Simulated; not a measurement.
# Charge state −1 of Mg_i (6-fold void) in MgS (F-43m)

One charge state (−1) of a self-interstitial in MgS (F-43m), run in a cell of 54 host atoms with 1 Mg put in.

Method: plane-wave PAW DFT, r2SCAN; relaxation and single points of a defect supercell at fixed charge in a uniform background.

**1. Starting point**

The cell holds 55 atoms: 28 Mg and 27 S. Cell: a = 12.014 Å, b = 12.014 Å, c = 12.014 Å, α = 60.0°, β = 60.0°, γ = 60.0°. It derives from MgS (space group F-43m). Nearest the centre at fractional (0.708, 0.208, 0.208): Mg55 at 0.00 Å, S38 at 2.35 Å, Mg39 at 2.35 Å, Mg43 at 2.35 Å, S44 at 2.35 Å, S40 at 2.35 Å, Mg45 at 2.35 Å, S26 at 3.68 Å. The cell carries charge −1.

As a file:

```xyz
55
Lattice="0.0000 8.4952 8.4952 8.4952 0.0000 8.4952 8.4952 8.4952 0.0000" Properties=species:S:1:pos:R:3 pbc="T T T"
Mg    0.0000    0.0000    0.0000
S     1.4159    1.4159    1.4159
Mg    2.8317    2.8317    0.0000
S     4.2476    4.2476    1.4159
Mg    5.6634    5.6634    0.0000
S     7.0793    7.0793    1.4159
Mg    2.8317    0.0000    2.8317
S     4.2476    1.4159    4.2476
Mg    5.6634    2.8317    2.8317
S     7.0793    4.2476    4.2476
Mg    8.4952    5.6634    2.8317
S     9.9110    7.0793    4.2476
Mg    5.6634    0.0000    5.6634
S     7.0793    1.4159    7.0793
Mg    8.4952    2.8317    5.6634
S     9.9110    4.2476    7.0793
Mg   11.3269    5.6634    5.6634
S    12.7427    7.0793    7.0793
Mg    0.0000    2.8317    2.8317
S     1.4159    4.2476    4.2476
Mg    2.8317    5.6634    2.8317
S     4.2476    7.0793    4.2476
Mg    5.6634    8.4952    2.8317
S     7.0793    9.9110    4.2476
Mg    2.8317    2.8317    5.6634
S     4.2476    4.2476    7.0793
Mg    5.6634    5.6634    5.6634
S     7.0793    7.0793    7.0793
Mg    8.4952    8.4952    5.6634
S     9.9110    9.9110    7.0793
Mg    5.6634    2.8317    8.4952
S     7.0793    4.2476    9.9110
Mg    8.4952    5.6634    8.4952
S     9.9110    7.0793    9.9110
Mg   11.3269    8.4952    8.4952
S    12.7427    9.9110    9.9110
Mg    0.0000    5.6634    5.6634
S     1.4159    7.0793    7.0793
Mg    2.8317    8.4952    5.6634
S     4.2476    9.9110    7.0793
Mg    5.6634   11.3269    5.6634
S     7.0793   12.7427    7.0793
Mg    2.8317    5.6634    8.4952
S     4.2476    7.0793    9.9110
Mg    5.6634    8.4952    8.4952
S     7.0793    9.9110    9.9110
Mg    8.4952   11.3269    8.4952
S     9.9110   12.7427    9.9110
Mg    5.6634    5.6634   11.3269
S     7.0793    7.0793   12.7427
Mg    8.4952    8.4952   11.3269
S     9.9110    9.9110   12.7427
Mg   11.3269   11.3269   11.3269
S    12.7427   12.7427   12.7427
Mg    3.5396    7.7872    7.7872
```

Screening for the image-charge correction: ε∞ = 4.14, ε0 = 6.73, computed on the host (DFPT, PBEsol, on the r2SCAN cell), and a cell off the functional's own equilibrium shifts the ionic part.

The cell's shortest repeat is 12.0 Å.

The total moment is held at 1 μB.

**2. Geometry, r2SCAN**

Random displacements of about 0.05 Å break the site symmetry at the start, so that the relaxation can reach a distorted minimum if there is one. Forces are taken at one point at (¼, ¼, ¼). The cell holds 1 electron more than the neutral one, with a uniform background that keeps it neutral on the whole. The electron count is odd, so at least one spin is unpaired; this run locks the moment at 1 μB.

Input file qm1_M1.relax/input.yaml:

```yaml
crystal:
  lattice:
    - [0.0, 2.83172021, 2.83172021]
    - [2.83172021, 0.0, 2.83172021]
    - [2.83172021, 2.83172021, 0.0]
  atoms:
    - { symbol: Mg, position: [0.0, 0.0, 0.0] }
    - { symbol: S, position: [0.25, 0.25, 0.25] }
  supercell: [3, 3, 3]
  defects:
    - { interstitial: { symbol: Mg, position: [0.708333, 0.208333, 0.208333] } }
total_charge: -1
basis:
  ecutwfc: 500
  xc_grid: 2
hamiltonian:
  xc: r2scan
  pseudopotentials: { kind: paw, paw: { folder: soft_1 } }
kpoints:
  mp_grid: { grid: [1, 1, 1], shift: [0.25, 0.25, 0.25] }
magnetization:
  spin_polarized: true
  initial_magnetization: 1
  spin_locking: { lock_magnetization: hard }
scf:
  occupations: { method: fixed }
  max_iter: 100
output:
  forces: true
  charged_corrections: { epsilon: 4.14, static_epsilon: 6.73 }
relax:
  f_tol: 0.02
  max_steps: 80
  random_displacement: { amplitude: 0.05, seed: 7562 }
checkpoint:
  write: "../qm1_M1.relax.run"
  compress: false
  write_wavefunctions: true
  write_every: 100000
```

Run with:

```sh
$ dft run input.yaml --threads 4 --pin off --max-ram 15073MiB --backend cpu --events-out ev --progress --plain --runs-dir out
```

Numbers of over 12 decimals in the logs are rounded to 6 here.

The log of the run:

```text
[... repeated set-up lines and file paths are left out, and long positions are rounded to six places ...]
Warning: This run holds its total moment fixed (magnetization.spin_locking.lock_magnetization: hard) and mixes its density by anderson or broyden (scf.mixing.algorithm, typed or taken by auto). [...]
Engine: dft, aarch64-unknown-linux-gnu
Pseudopotentials: kind: paw
Pseudopotential: Mg, paw, valence charge 10, recommended cutoff 500 eV (meta_gga), soft_1/Mg.paw
Pseudopotential: S, paw, valence charge 6, recommended cutoff 500 eV (meta_gga), soft_1/S.paw
Functional definition: r2SCAN
  parameter k0 = 0.174
  parameter k1 = 0.065
  parameter a1 = 4.9479
  exchange = r2scan_x(k0 = k0, k1 = k1, a1 = a1)
  correlation = r2scan_c
Crystal: 55 atoms, lattice volume = 1226.153 Å³
Basis set: ecut = 500 eV, 30923 PW (Γ), exchange–correlation on 180×180×180 points (8 copies of the dense FFT grid, shifted against one another)
Bands: 277, of which v1, the nominal top of the filled ones, is band 222 counted from 1 (221 counted from 0)
Symmetry: 1 space group operations
k-points: 1
Non-local potential: Mg, projectors of the file, l = 0: 3, l = 1: 2, l = 2: 1
Non-local potential: S, projectors of the file, l = 0: 2, l = 1: 2, l = 2: 1
PAW form: soft (Blöchl's): semilocal exchange-correlation on the pseudo side does not see the compensation charge
PAW frozen core: Mg, regenerated for the run's functional (the file was generated under x = pbe(κ = 0.804, μ = 0.219515), c = pbe(β = 0.066725))
PAW frozen core: S, regenerated for the run's functional (the file was generated under x = pbe(κ = 0.804, μ = 0.219515), c = pbe(β = 0.066725))
PAW one-centre angular grid: Mg, 302 points (default); XC on 224 Gauss nodes
PAW one-centre angular grid: S, 302 points (default); XC on 160 Gauss nodes
Initial density: superposition of atomic densities (chi_scale 0.1, normalization cell, long waves kept (reshape's long-wave potential 0.16 eV rms))
Starting moments: Σ|m| = 1 μB on 55 of 55 sites
Initial wavefunctions: pseudopotential atomic-orbital guess
Functional: x = r2scan, c = r2scan; τ floored in thin density (d = 2e-4 eV/Å³)
SCF iter   1: F=—  HF=-78468.541160 eV  |F-HF|=—  |Δ(HF+E_count)|=         —  Δρ=1.99e-2 (↑1.80e-2 ↓1.99e-2)  dr2=2.10e1  dr2_τ=1.10e-1  dr2_m=2.35e-2  M=1.000 μB ∫|m|=1.002 μB  β_m=1.20  ethr=3.10e-3  ⟨swp⟩=6.0  Hψ=1834  notcnv=0  defer=100
preconditioner: auto → Resta (q_TF=auto, 2.303 Å⁻¹)  ε∞=3.7  [insulator: Δε(μ)=0.398 eV  Ē_g=8.299 eV  n_scr=258 (ndim 8)  ℏωp=13.6 eV  f_vac=0.000  ε∞_Penn≈3.7]
spin=Collinear: Resta preconditioning applied to the charge; magnetization (m = ρ↑ − ρ↓) channel mixes plain (no charge-response kernel on spin).
SCF iter   2: F=—  HF=-78468.367612 eV  |F-HF|=—  |Δ(HF+E_count)|=   1.74e-1  Δρ=1.35e-2 (↑1.35e-2 ↓1.32e-2)  dr2=1.04e1  dr2_τ=2.83e-2  dr2_m=1.08e-3  M=1.000 μB ∫|m|=1.065 μB  β_m=1.20  ethr=3.10e-3  ⟨swp⟩=3.0  Hψ=620  notcnv=0  defer=101  κ⁻¹=1.0e0(r=1)
SCF iter   3: F=—  HF=-78469.640808 eV  |F-HF|=—  |Δ(HF+E_count)|=    1.27e0  Δρ=4.08e-3 (↑4.08e-3 ↓4.02e-3)  dr2=1.12e0  dr2_τ=4.88e-3  dr2_m=7.75e-3  M=1.000 μB ∫|m|=1.126 μB  β_m=1.20  ethr=2.36e-3  ⟨swp⟩=4.0  Hψ=1401  notcnv=0  defer=103  κ⁻¹=1.8e-2(r=2)
SCF iter   4: F=—  HF=-78469.755769 eV  |F-HF|=—  |Δ(HF+E_count)|=   1.15e-1  Δρ=3.03e-3 (↑3.03e-3 ↓3.03e-3)  dr2=6.04e-1  dr2_τ=2.30e-3  dr2_m=4.75e-4  M=1.000 μB ∫|m|=1.111 μB  β_m=1.20  ethr=2.52e-4  ⟨swp⟩=2.0  Hψ=680  notcnv=0  defer=107  κ⁻¹=8.6e-3(r=3)
SCF iter   5: F=—  HF=-78469.892990 eV  |F-HF|=—  |Δ(HF+E_count)|=   1.37e-1  Δρ=9.45e-4 (↑9.45e-4 ↓9.22e-4)  dr2=5.96e-2  dr2_τ=3.19e-4  dr2_m=2.72e-3  M=1.000 μB ∫|m|=1.152 μB  β_m=1.20  ethr=1.36e-4  ⟨swp⟩=4.5  Hψ=886  notcnv=0  defer=107  κ⁻¹=1.3e-3(r=4)
SCF iter   6: F=—  HF=-78469.905624 eV  |F-HF|=—  |Δ(HF+E_count)|=   1.26e-2  Δρ=7.49e-4 (↑6.69e-4 ↓7.49e-4)  dr2=2.55e-2  dr2_τ=1.10e-4  dr2_m=2.12e-4  M=1.000 μB ∫|m|=1.134 μB  β_m=1.20  ethr=1.34e-5  ⟨swp⟩=3.5  Hψ=793  notcnv=0  defer=107  κ⁻¹=4.3e-4(r=5)
SCF iter   7: F=—  HF=-78469.911185 eV  |F-HF|=—  |Δ(HF+E_count)|=   5.56e-3  Δρ=3.56e-4 (↑3.56e-4 ↓3.40e-4)  dr2=5.80e-3  dr2_τ=4.23e-5  dr2_m=3.04e-5  M=1.000 μB ∫|m|=1.116 μB  β_m=1.20  ethr=5.77e-6  ⟨swp⟩=4.5  Hψ=690  notcnv=0  defer=107  κ⁻¹=1.8e-4(r=6)
SCF iter   8: F=—  HF=-78469.914145 eV  |F-HF|=—  |Δ(HF+E_count)|=   2.96e-3  Δρ=1.54e-4 (↑1.54e-4 ↓1.50e-4)  dr2=1.06e-3  dr2_τ=9.06e-6  dr2_m=1.36e-5  M=1.000 μB ∫|m|=1.110 μB  β_m=1.20  ethr=1.31e-6  ⟨swp⟩=2.0  Hψ=778  notcnv=0  defer=107  κ⁻¹=4.5e-5(r=7)
SCF iter   9: F=—  HF=-78469.914807 eV  |F-HF|=—  |Δ(HF+E_count)|=   6.62e-4  Δρ=8.76e-5 (↑8.71e-5 ↓8.76e-5)  dr2=4.42e-4  dr2_τ=2.67e-6  dr2_m=5.36e-6  M=1.000 μB ∫|m|=1.110 μB  β_m=1.20  ethr=2.38e-7  ⟨swp⟩=2.5  Hψ=692  notcnv=0  defer=107  κ⁻¹=8.2e-6(r=8)
SCF iter  10: F=—  HF=-78469.914982 eV  |F-HF|=—  |Δ(HF+E_count)|=   1.75e-4  Δρ=3.82e-5 (↑3.82e-5 ↓3.61e-5)  dr2=6.59e-5  dr2_τ=3.63e-7  dr2_m=1.19e-6  M=1.000 μB ∫|m|=1.111 μB  β_m=1.20  ethr=9.97e-8  ⟨swp⟩=3.0  Hψ=690  notcnv=0  defer=107  κ⁻¹=4.7e-6(r=8)
SCF iter  11: F=—  HF=-78469.915013 eV  |F-HF|=—  |Δ(HF+E_count)|=   3.10e-5  Δρ=1.99e-5 (↑1.86e-5 ↓1.99e-5)  dr2=2.19e-5  dr2_τ=9.55e-8  dr2_m=1.58e-7  M=1.000 μB ∫|m|=1.112 μB  β_m=1.20  ethr=1.49e-8  ⟨swp⟩=3.0  Hψ=779  notcnv=0  defer=107  κ⁻¹=8.3e-6(r=8)
SCF iter  12: F=—  HF=-78469.915019 eV  |F-HF|=—  |Δ(HF+E_count)|=   6.02e-6  Δρ=1.10e-5 (↑1.10e-5 ↓9.98e-6)  dr2=5.25e-6  dr2_τ=2.75e-8  dr2_m=9.91e-8  M=1.000 μB ∫|m|=1.112 μB  β_m=1.20  ethr=2.26e-9  ⟨swp⟩=4.5  Hψ=1516  notcnv=0  κ⁻¹=3.4e-6(r=8)
SCF iter  13: F=-78469.915021 eV  HF=-78469.915021 eV  |F-HF|=5.79e-8  |Δ(HF+E_count)|=   1.77e-6  Δρ=4.53e-6 (↑4.53e-6 ↓4.19e-6)  dr2=8.45e-7  dr2_τ=6.78e-9  dr2_m=2.86e-8  M=1.000 μB ∫|m|=1.112 μB  ethr=1.18e-9  ⟨swp⟩=4.0  Hψ=1561  notcnv=0
SCF 1 converged in 13 iterations: F = -78469.915021 eV  dr2 = 8.45e-7
  greatest PAW one-centre occupation: 1.000 electrons in one spin orbital (limit 2), on the Mg atom at site 54 (counted from 0), in its partial waves of l = 0
relax step   1: F+E_penalty+E_count = -78469.91502057 eV  Δ(F+E_penalty+E_count) = +0.000e0 eV  max|allowed force component| = 3.029e0 eV/Å  Δτ_max = 0.0000 Å  (13 SCF iters, dr2 threshold 1.00e-5 eV, accepted)
[... the SCF cycles and remarks between the steps are left out from here to the last step ...]
relax step   2: F+E_penalty+E_count = -78471.56514192 eV  Δ(F+E_penalty+E_count) = -1.650e0 eV  max|allowed force component| = 1.559e0 eV/Å  Δτ_max = 0.1740 Å  (7 SCF iters, dr2 threshold 1.00e-4 eV, accepted)
[...]
SCF iter   2: F=—  HF=-78472.917284 eV  |F-HF|=—  |Δ(HF+E_count)|=   4.02e-3  Δρ=2.04e-4 (↑2.04e-4 ↓1.99e-4)  dr2=1.34e-3  dr2_τ=1.77e-5  dr2_m=3.14e-7  M=1.000 μB ∫|m|=1.111 μB  β_m=1.20  ethr=6.62e-7  ⟨swp⟩=2.0  Hψ=1027  notcnv=0  defer=107  κ⁻¹=1.0e0(r=1)
SCF iter   3: F=—  HF=-78472.917539 eV  |F-HF|=—  |Δ(HF+E_count)|=   2.55e-4  Δρ=1.09e-4 (↑1.05e-4 ↓1.09e-4)  dr2=3.51e-4  dr2_τ=4.98e-6  dr2_m=3.41e-7  M=1.000 μB ∫|m|=1.111 μB  β_m=1.20  ethr=3.03e-7  ⟨swp⟩=2.0  Hψ=865  notcnv=0  defer=104  κ⁻¹=1.2e-1(r=2)
SCF iter   4: F=—  HF=-78472.917732 eV  |F-HF|=—  |Δ(HF+E_count)|=   1.93e-4  Δρ=2.77e-5 (↑2.76e-5 ↓2.77e-5)  dr2=4.20e-5  dr2_τ=2.07e-7  dr2_m=1.26e-7  M=1.000 μB ∫|m|=1.111 μB  β_m=1.20  ethr=7.93e-8  ⟨swp⟩=3.0  Hψ=886  notcnv=0  defer=101  κ⁻¹=3.1e-3(r=3)
SCF iter   5: F=—  HF=-78472.918299 eV  |F-HF|=—  |Δ(HF+E_count)|=   5.67e-4  Δρ=1.29e-5 (↑1.29e-5 ↓9.27e-6)  dr2=6.45e-6  dr2_τ=2.50e-8  dr2_m=2.92e-7  M=1.000 μB ∫|m|=1.111 μB  β_m=1.20  ethr=9.48e-9  ⟨swp⟩=2.0  Hψ=865  notcnv=0  defer=101  κ⁻¹=1.2e-3(r=4)
SCF iter   6: F=—  HF=-78472.918301 eV  |F-HF|=—  |Δ(HF+E_count)|=   2.46e-6  Δρ=6.74e-6 (↑5.57e-6 ↓6.74e-6)  dr2=1.87e-6  dr2_τ=1.27e-8  dr2_m=2.10e-8  M=1.000 μB ∫|m|=1.111 μB  β_m=1.20  ethr=1.46e-9  ⟨swp⟩=2.0  Hψ=752  notcnv=0  defer=101  κ⁻¹=2.6e-4(r=5)
SCF iter   7: F=—  HF=-78472.918302 eV  |F-HF|=—  |Δ(HF+E_count)|=   5.88e-7  Δρ=2.61e-6 (↑2.56e-6 ↓2.61e-6)  dr2=3.41e-7  dr2_τ=2.42e-9  dr2_m=3.15e-9  M=1.000 μB ∫|m|=1.111 μB  β_m=1.20  ethr=4.22e-10  ⟨swp⟩=2.5  Hψ=769  notcnv=0  defer=101  κ⁻¹=4.2e-5(r=6)
SCF iter   8: F=—  HF=-78472.918302 eV  |F-HF|=—  |Δ(HF+E_count)|=   2.56e-7  Δρ=1.20e-6 (↑1.20e-6 ↓1.10e-6)  dr2=5.28e-8  dr2_τ=3.36e-10  dr2_m=5.81e-10  M=1.000 μB ∫|m|=1.111 μB  β_m=1.20  ethr=2.26e-11  ⟨swp⟩=4.5  Hψ=1717  notcnv=0  κ⁻¹=1.1e-5(r=7)
SCF iter   9: F=-78472.918302 eV  HF=-78472.918302 eV  |F-HF|=1.12e-8  |Δ(HF+E_count)|=   4.12e-8  Δρ=6.55e-7 (↑6.13e-7 ↓6.55e-7)  dr2=1.51e-8  dr2_τ=6.68e-11  dr2_m=8.36e-11  M=1.000 μB ∫|m|=1.111 μB  ethr=1.19e-11  ⟨swp⟩=3.5  Hψ=1376  notcnv=0
SCF 25 converged in 9 iterations: F = -78472.918302 eV  dr2 = 1.51e-8
relax step  25: F+E_penalty+E_count = -78472.91830196 eV  Δ(F+E_penalty+E_count) = -3.034e-4 eV  max|allowed force component| = 1.114e-2 eV/Å  Δτ_max = 0.0228 Å  (9 SCF iters, accepted)
NSCF: frozen V_eff on 1 k-points
the band table was solved once a step of the walk had ended and its energy, with any forces and stress, was formed, with the checks that follow a solve (2639 applications of the Hamiltonian). They found nothing against the state; [...]
iter 1 solved again at ethr=3.41e-12 eV; its pass at ethr=3.10e-3 eV (dr2=1.51e-8 eV) is discarded
SCF iter   1: F=—  HF=-78472.918302 eV  |F-HF|=—  |Δ(HF+E_count)|=         —  Δρ=6.54e-7 (↑6.12e-7 ↓6.54e-7)  dr2=1.50e-8  dr2_τ=6.71e-11  dr2_m=8.35e-11  M=1.000 μB ∫|m|=1.111 μB  β_m=1.20  ethr=3.41e-12  ⟨swp⟩=1.0  Hψ=1540  notcnv=0
SCF iter   2: F=-78472.918302 eV  HF=-78472.918302 eV  |F-HF|=7.58e-9  |Δ(HF+E_count)|=   5.70e-9  Δρ=4.73e-7 (↑4.73e-7 ↓4.66e-7)  dr2=8.41e-9  dr2_τ=3.57e-11  dr2_m=5.59e-12  M=1.000 μB ∫|m|=1.111 μB  ethr=3.40e-12  ⟨swp⟩=2.5  Hψ=1006  notcnv=0
SCF 26 converged in 2 iterations: F = -78472.918302 eV  dr2 = 8.41e-9
NSCF: frozen V_eff on 1 k-points
the band table was solved once a step of the walk had ended and its energy, with any forces and stress, was formed, with the checks that follow a solve (1795 applications of the Hamiltonian). They found nothing against the state; [...]
SCF converged after 2 iterations
Stability not checked: this state was not tested for a lower state beside it, because the mixer in use, unlike msr1, does not test its closes by its own steps (another_mixer; see scf.mixing.algorithm and scf.lower_state_search)
Magnetization: 1.0000 μB (222.0000 up, 221.0000 down)
Absolute magnetization: 1.1063 μB (∫|ρ↑−ρ↓|, with the PAW one-centre terms)
Spin contamination: 0.0036 ħ² per cell (⟨S²⟩ above its minimum at these occupations)
Per-site moments (μB) at R_I (Å): [(0.028627, 0.991083), (0.026389, 1.009561), (0.00169787, 0.980756), [... 52 left out ...]
Free energy (F): -78472.918302 eV
Harris-Foulkes:  -78472.918302 eV  (|F-HF|=7.58e-9)
Internal energy: -78472.918302 eV  (E = F + TS)
E sigma→0 (E₀):  -78472.918302 eV
Fermi energy:    6.566005 (↑ 6.565246, ↓ 6.566005) eV
--- Per-component energies (eV) ---
  E_band       = -10777.828569
  E_kinetic    = 4862.118012
  E_local      = -55400.380357  (includes V_loc(G=0)·N_el)
  E_nonlocal   = 6389.965888
  E_hartree    = 19292.297493
  E_xc         = -3008.120621
  E_vxc        = -3468.028328  (∫ρ·V_xc dr)
  E_paw        = -25197.462674  (= ΣΔE_a)
  E_vpaw       = -1927.001158  (= ΣTr[D̂ρ^β])
  E_aug_tail   = -0.000581  (compensation charges beyond the density's cutoff)
  E_vtau       = 180.902935  (kinetic-family band-sum trace: ∫τ·v_τ [+ j·A + Jᵃ·Aᵃ] dr)
  E_ewald      = -25407.637934
  E_core_change = -3.697527  (= ΣΔE_core)
  E_smearing   = -0.000000  (= −TS)
  E_closure    = 0.000000  (closes the sum)
  E_deformation_potential = -10.642933  (in the stress; not in F)
  Σ components = -78472.918302   (vs F -78472.918302, Δ=0.00e0)
--- Forces (eV/Å), atoms counted from 1 ---
  atom   1  Mg     0.00271770     0.00321303     0.00323481
  atom   2  S      0.00276285    -0.00055668    -0.00127551
  [... 19 atoms left out ...]
  atom  22  S      0.00066409     0.00412894    -0.00412065
  [... 3 atoms left out ...]
  atom  26  S      0.00182844    -0.00531951     0.00280638
  [... 11 atoms left out ...]
  atom  38  S     -0.00156179    -0.00120044    -0.00093918
  atom  39  Mg    -0.00113455    -0.00075906     0.00012134
  atom  40  S      0.00333339     0.00134365     0.00122076
  [... 2 atoms left out ...]
  atom  43  Mg    -0.00158867    -0.00189867    -0.00090418
  atom  44  S     -0.00119660    -0.00139164    -0.00002102
  atom  45  Mg    -0.00716600    -0.00711017    -0.00518942
  [... 9 atoms left out ...]
  atom  55  Mg     0.00440829     0.00856563     0.00856713
  max |Σ_I F_I| component: 8.77e-3 eV/Å
--- Charged-cell corrections in eV (Makov–Payne, q = -1.000 e, ε = 6.730) ---
  F (periodic)     = -78472.918302  (uncorrected; the corrections below are reported, never added to it)
  E_corr1          = +0.288690  (monopole, q²α_M/2εL)
  F Makov-Payne    = -78472.629612  (F + E_corr1; no measured alignment; for a localised charge, not one spread in a band: unchecked)
  no potential alignment in this run, which stands beside a crystal: run the host's input off dft write-host-input, and read the two finished runs by dft place-levels (neither reads a slab, a wire or a sheet, whose cell leaves a vacuum)
--- Band table (eV) ---
  k-point 0 ↑: bands = ["-73.8164", "-73.7687", "-73.7376", "-73.6796", [... 269 left out ...] "11.2230", "11.2825", "11.3042", "11.3742"]
  k-point 0 ↓: bands = ["-73.8052", "-73.7686", "-73.7358", "-73.6796", [... 269 left out ...] "11.2463", "11.3051", "11.3482", "11.4028"]
--- Relaxed structure (25 steps of the walk, 22 accepted, 0 SCFs on fresh bases) ---
  F+E_penalty+E_count = -78472.91830196 eV   max|allowed force component| = 1.114e-2 eV/Å
  atoms:
    - { symbol: Mg, position: [0.044896, -0.019413, -0.020097] }
    - { symbol: S, position: [0.067170, 0.095495, 0.094839] }
    [... 19 atoms left out ...]
    - { symbol: S, position: [0.396038, 0.077596, 0.433729] }
    [... 3 atoms left out ...]
    - { symbol: S, position: [0.396172, 0.434367, 0.076826] }
    [... 11 atoms left out ...]
    - { symbol: S, position: [0.781286, 0.066421, 0.065693] }
    - { symbol: Mg, position: [0.637693, 0.026476, 0.329823] }
    - { symbol: S, position: [0.763328, 0.073334, 0.420183] }
    [... 2 atoms left out ...]
    - { symbol: Mg, position: [0.637843, 0.330510, 0.025650] }
    - { symbol: S, position: [0.763361, 0.420822, 0.072711] }
    - { symbol: Mg, position: [0.641319, 0.333983, 0.333346] }
    [... 9 atoms left out ...]
    - { symbol: Mg, position: [0.818370, 0.169623, 0.168993] }
```

The job ended after 27 min (4 threads of Arm Neoverse V1, shared host; peak memory 5 GiB).

Step by step (22 of 25):

| step | energy less that of the first step (eV) | largest force component (eV/Å) |
| --- | --- | --- |
| 1 | 0.0000 | 3.0294 |
| 2 | -1.6501 | 1.5590 |
| 3 | -2.2594 | 0.3781 |
| 4 | -2.4103 | 0.2128 |
| 6 | -2.5765 | 0.1361 |
| 7 | -2.6704 | 0.1454 |
| 8 | -2.7536 | 0.1081 |
| 9 | -2.6165 | 0.4791 |
| 10 | -2.8063 | 0.1476 |
| 11 | -2.8951 | 0.1846 |
| 12 | -2.9613 | 0.1447 |
| 14 | -2.9690 | 0.1201 |
| 15 | -2.9543 | 0.1628 |
| 16 | -2.9849 | 0.0325 |
| 17 | -2.9872 | 0.0231 |
| 18 | -2.9892 | 0.0204 |
| 19 | -2.9896 | 0.0402 |
| 20 | -2.9924 | 0.0243 |
| 22 | -2.9970 | 0.0555 |
| 23 | -3.0007 | 0.0207 |
| 24 | -3.0030 | 0.0148 |
| 25 | -3.0033 | 0.0111 |

Relaxation steps 9, 13, 15 were tried and not accepted.

The atoms that moved most (Å, from the sites as typed, ahead of the random displacement, the mean shift of all atoms taken out):

| atom | dx | dy | dz | length |
| --- | --- | --- | --- | --- |
| Mg55 | -0.664 | 0.601 | 0.600 | 1.078 |
| Mg1 | -0.336 | 0.211 | 0.211 | 0.449 |
| Mg39 | 0.195 | -0.276 | -0.027 | 0.339 |
| Mg43 | 0.193 | -0.027 | -0.275 | 0.337 |
| S38 | -0.294 | 0.116 | 0.116 | 0.337 |
| Mg45 | 0.005 | -0.215 | -0.216 | 0.305 |
| Mg19 | -0.189 | -0.143 | -0.145 | 0.278 |
| S22 | 0.096 | -0.030 | -0.230 | 0.251 |

The largest force component ends at 0.0111 eV/Å, within the tolerance of 0.02 eV/Å. The energy fell by 3.00 eV, counted from the randomly displaced start.

Neighbours of Mg55 at the end:

| atom | distance (Å) |
| --- | --- |
| S38 | 2.433 |
| S2 | 2.447 |
| S40 | 2.482 |
| S44 | 2.482 |
| Mg39 | 2.760 |
| Mg43 | 2.760 |
| Mg45 | 2.797 |
| Mg3 | 3.156 |
| Mg7 | 3.156 |

[end of part 1 of 2]

[Logs are printed without paths, hosts, clocks, repeated set-up lines and the standing remarks that a program may print on its own settings, such as how far it seeks lower states.]

[Hosts, paths, dates, database ids (printed as entryN), source tags and the programs' standing remarks are cut or masked in the printed files.]

[A defect's name tells the site on which it was built; relaxed atoms can leave that site.]

[For some hosts the program warned that the k-mesh of the response run may be too coarse for force constants and the static dielectric constant; such warnings are not shown here.]
